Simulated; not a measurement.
An input for the program (MgSiP2 (I-42d)):

```yaml
crystal:
  lattice:
    - [-2.8605, 2.8605, 5.0475]
    - [2.8605, -2.8605, 5.0475]
    - [2.8605, 2.8605, -5.0475]
  atoms:
    - { symbol: Mg, position: [0.5, 0.5, 0.0] }
    - { symbol: Mg, position: [0.25, 0.75, 0.5] }
    - { symbol: Si, position: [0.0, 0.0, 0.0] }
    - { symbol: Si, position: [0.75, 0.25, 0.5] }
    - { symbol: P, position: [0.375, 0.3328759064, 0.4578759064] }
    - { symbol: P, position: [0.6671240936, 0.125, 1.0421240936] }
    - { symbol: P, position: [0.875, 0.9171240936, 0.5421240936] }
    - { symbol: P, position: [0.0828759064, 0.625, -0.0421240936] }
kpoints:
  mp_grid: { grid: [2, 2, 2] }
  band_path:
    path:
      - [0.0, 0.0, 0.0]
      - [0.0, 0.0, 0.5]
      - [0.25, 0.25, 0.25]
      - [0.0, 0.5, 0.0]
      - [0.5, 0.5, -0.5]
      - [0.33029181, 0.66970819, -0.33029181]
      - [-0.33029181, 0.33029181, 0.33029181]
      - [-0.16058362, 0.16058362, 0.5]
    npoints: 1
hamiltonian:
  xc: hse06
  pseudopotentials: { kind: paw, paw: { folder: soft_1 } }
scf:
  occupations: { method: fixed }
  n_extra_bands: 6
output:
  eigenvalues: true
  write_density: true
  write_potential: true
  elf: true
  volumetric_format: npy
```

```sh
dft run input.yaml --threads 3 --pin off --max-ram 92160MiB --backend cuda --events-out ev --progress --plain --runs-dir out --devices 1 --max-vram 13GiB
```

Q: How long will it take on 1 × NVIDIA H100 80GB HBM3 (shared by 6 runs) with 3 threads of AMD EPYC 7R13 (Zen 3), shared host, and how much memory?

It took 26 s; on shared hardware allow 13 s to 51 s. Peak host memory was 1.0 GiB. The sizes that set the cost: 3249 plane waves a state, 4 irreducible k points and 14 SCF cycles.

Exact exchange couples every pair of k points and filled bands, so it costs far more than a semilocal run.

[Paths, hosts, dates, memory and timing lines, banners, echoed tables and standing remarks are left out of the program output.]

[Logs are printed without paths, hosts, clocks, repeated set-up lines and the standing remarks that a program may print on its own settings, such as how far it seeks lower states.]

[Runs of the session that timed out or met a known fault of the program may be left out.]

[Cells called generated may have been cut or substituted from an entry of the Crystallography Open Database or the Materials Project.]

[Hosts, paths, dates, database ids (printed as entryN), source tags and the programs' standing remarks are cut or masked in the printed files.]
